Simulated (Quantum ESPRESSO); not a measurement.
```json
{"subject": "Cr2CdSe4: which magnetic order is lowest", "lattice_ang": [[0.0, 5.37, 5.37], [5.37, 0.0, 5.37], [5.37, 5.37, 0.0]], "atoms": [["Cr", 0.625, 0.625, 0.625], ["Cr", 0.125, 0.625, 0.625], ["Cr", 0.625, 0.625, 0.125], ["Cr", 0.625, 0.125, 0.625], ["Cd", 0.0, 0.0, 0.0], ["Cd", 0.25, 0.25, 0.25], ["Se", 0.3894, 0.3894, 0.3894], ["Se", 0.4182, 0.8606, 0.8606], ["Se", 0.3894, 0.3894, 0.8318], ["Se", 0.8606, 0.4182, 0.8606], ["Se", 0.8318, 0.3894, 0.3894], ["Se", 0.8606, 0.8606, 0.8606], ["Se", 0.3894, 0.8318, 0.3894], ["Se", 0.8606, 0.8606, 0.4182]], "method": "PBE with U = 3.5 eV on Cr d (ortho-atomic projectors); plane waves with GBRV 1.5 PBE potentials, no spin-orbit coupling, projections on orthogonalised atomic orbitals (and 2 further levels or steps)", "program": "Quantum ESPRESSO 7.5", "settings_of_one_run": "GBRV 1.5 PBE, cutoff 544.23 eV, 6×6×6 k-mesh, 92 bands, fermi-dirac occupations, smearing width 0.1 eV, collinear spin, SCF threshold 2.80e-8, Hubbard form dudarev, Hubbard projectors ortho-atomic, starting moments on Cr, summing to 12 μB", "cost": "5 runs, 21 min in all on 4 MPI ranks of Intel Xeon 6975P-C (Granite Rapids), shared host (the runs of this entry)", "results": {"lowest_state_found": "ferromagnetic (from ferro ++++)", "largest_site_moment": "3.15 μB", "next_state_with_moments": "ferrimagnetic, 51.3 meV a seeded atom higher"}}
```

[Logs and program files are shortened in this print: banners, set-up blocks, solver, clock and traceback lines can be left out without a mark of their own.]

[Logs are printed without paths, hosts, clocks, repeated set-up lines and the standing remarks that a program may print on its own settings, such as how far it seeks lower states.]

[Hosts, paths, dates, database ids (printed as entryN), source tags and the programs' standing remarks are cut or masked in the printed files.]

[Where a cell is said to come from a database of computed structures, the database is the Materials Project.]
